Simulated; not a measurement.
## MnNi3: which magnetic order is lowest: cost of one run

PBEsol; plane-wave spin-polarised DFT, collinear, default PAW files, self-consistent single point. The cell holds 8 atoms.

The cell is doubled to 8 atoms to hold this order.

File input.yaml:

```yaml
crystal:
  lattice:
    - [3.593, 0.0, 0.0]
    - [0.0, 3.593, 0.0]
    - [0.0, 0.0, 7.186]
  atoms:
    - { symbol: Mn, position: [0.0, 0.0, 0.0], spin: 3.5 }
    - { symbol: Mn, position: [0.0, 0.0, 0.5], spin: -3.5 }
    - { symbol: Ni, position: [0.0, 0.5, 0.25], spin: 1.0 }
    - { symbol: Ni, position: [0.0, 0.5, 0.75], spin: -1.0 }
    - { symbol: Ni, position: [0.5, 0.0, 0.25], spin: 1.0 }
    - { symbol: Ni, position: [0.5, 0.0, 0.75], spin: -1.0 }
    - { symbol: Ni, position: [0.5, 0.5, 0.0], spin: -1.0 }
    - { symbol: Ni, position: [0.5, 0.5, 0.5], spin: 1.0 }
magnetization:
  spin_polarized: true
kpoints:
  mp_grid: { grid: [12, 12, 6] }
hamiltonian:
  xc: pbesol
scf:
  occupations: { method: fermi_dirac, width: 0.1 }
  lower_state_search: "off"
checkpoint:
  write: ground.run
  compress: false
  write_wavefunctions: false
  write_every: 100000
```

On the command line:

```bash
dft run input.yaml --threads 4 --pin off --max-ram 8192MiB --backend cpu --events-out ev --progress --plain --runs-dir out
```

The cutoff in use is 420 eV. For reference, a run of the same kind (4 atoms, 84 k-points, 46 bands, 925 plane waves and two spins; 16 SCF cycles) took 10 s and 0.52 GiB on the same hardware.

Q: Estimate wall time and peak memory on 4 threads of Arm Neoverse V2, shared host.

A cutoff of 420 eV is a sphere of radius 10.5 Å⁻¹, so a cell of 93 Å³ holds about V·G³/6π² = 1,813 plane waves. Symmetry cuts the 12×12×6 mesh from 864 to 112 points. The run has 112 k-points, 91 bands, 1,809 plane waves and two spins. Taking the work of a cycle as k-points × spins × bands × plane waves, that is 5.2 times the reference, or 52 s at the reference's 16 cycles. The run needed 22 SCF cycles, which makes it about 71 s. One copy of the wavefunctions takes 0.55 GiB at 16 bytes a coefficient, against 0.11 GiB in the reference; grids, projectors and work arrays come on top. Measured: about 56 s, with a peak of 1.2 GiB. The run was quicker than this simple count says.

[Logs and program files are shortened in this print: banners, set-up blocks, solver, clock and traceback lines can be left out without a mark of their own.]

[Logs are printed without paths, hosts, clocks, repeated set-up lines and the standing remarks that a program may print on its own settings, such as how far it seeks lower states.]

[Hosts, paths, dates, database ids (printed as entryN), source tags and the programs' standing remarks are cut or masked in the printed files.]

[Where a cell is said to come from a database of computed structures, the database is the Materials Project.]
